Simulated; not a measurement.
# Calculated records

## From HSE06 to G0W0: ZrO2 (P2_1/c)

It takes space group P2_1/c (No. 14, monoclinic). Conventional cell: a = 5.149 Å, b = 5.202 Å, c = 5.323 Å, α = 90.00°, β = 99.16°, γ = 90.00°. Nearest to Zr lie 7 O at 2.05 to 2.27 Å. Nearest to O lie 4 Zr at 2.15 to 2.27 Å. Nearest to O lie 3 Zr at 2.05 to 2.16 Å. Farther neighbours and most contacts between anions are not listed.

- method: G0W0 on HSE06, plane waves, PAW (and 1 further level or step)
- program: unnamed code
- settings of one run: cutoff 420 eV, 4×4×4 k-mesh, default PAW, empty bands 771, screening cutoff 180 eV, screening contour deformation, QP bands (v4, c4)
- cost: 2 runs, 7.6 min in all on 1 × NVIDIA H100 80GB HBM3 (shared by 6 runs) with 3 threads of AMD EPYC 7R13 (Zen 3), shared host (the runs of this entry)
- notes: In doubt: masses and optical values from hybrid runs of this build are listed as unsure (in some of the runs), which bears on the screening that GW takes from such a start. The cell and positions come from the Crystallography Open Database and are kept as given unless a step says otherwise. Limits: no spin-orbit coupling. The differences hold parts that these runs do not separate: finite bands, cutoffs and mesh, points of the zone that were not corrected, the start of G0W0, spin-orbit coupling missing from it, static nuclei, no electron-hole attraction, and what each experiment reads as the gap. How much each gives is not known from the steps shown.
- HSE06 gap over mesh and listed points: 5.218 eV, from k = Γ to k = (-0.500, 0.000, 0.000)
- G0W0@HSE06 gap over 24 of 30 irreducible mesh points: 5.767 eV, from k = Γ to k = (-0.500, 0.000, 0.000)
- GW settings: 4×4×4 mesh, 771 empty bands, screening to 180 eV
- known limits: finite bands, screening cutoff and k mesh; no spin-orbit coupling in G0W0

Over 24 of 30 irreducible mesh points the G0W0 gap is 5.767 eV, from k = Γ to k = (-0.500, 0.000, 0.000). The HSE06 gap of this run on the mesh is 5.218 eV. The two states that bound the G0W0 gap lie that far apart at the start, so the correction of the gap is 5.767 − 5.218 = +0.549 eV. The valence state moves by 9.463 − 9.502 = −0.039 eV and the conduction state by 15.230 − 14.720 = +0.510 eV, on the run's own scale; how far single levels stand from their limit in bands is not shown.

[Runs of the session that timed out or met a known fault of the program may be left out.]

[Cells called generated may have been cut or substituted from an entry of the Crystallography Open Database or the Materials Project.]

[Hosts, paths, dates, database ids (printed as entryN), source tags and the programs' standing remarks are cut or masked in the printed files.]
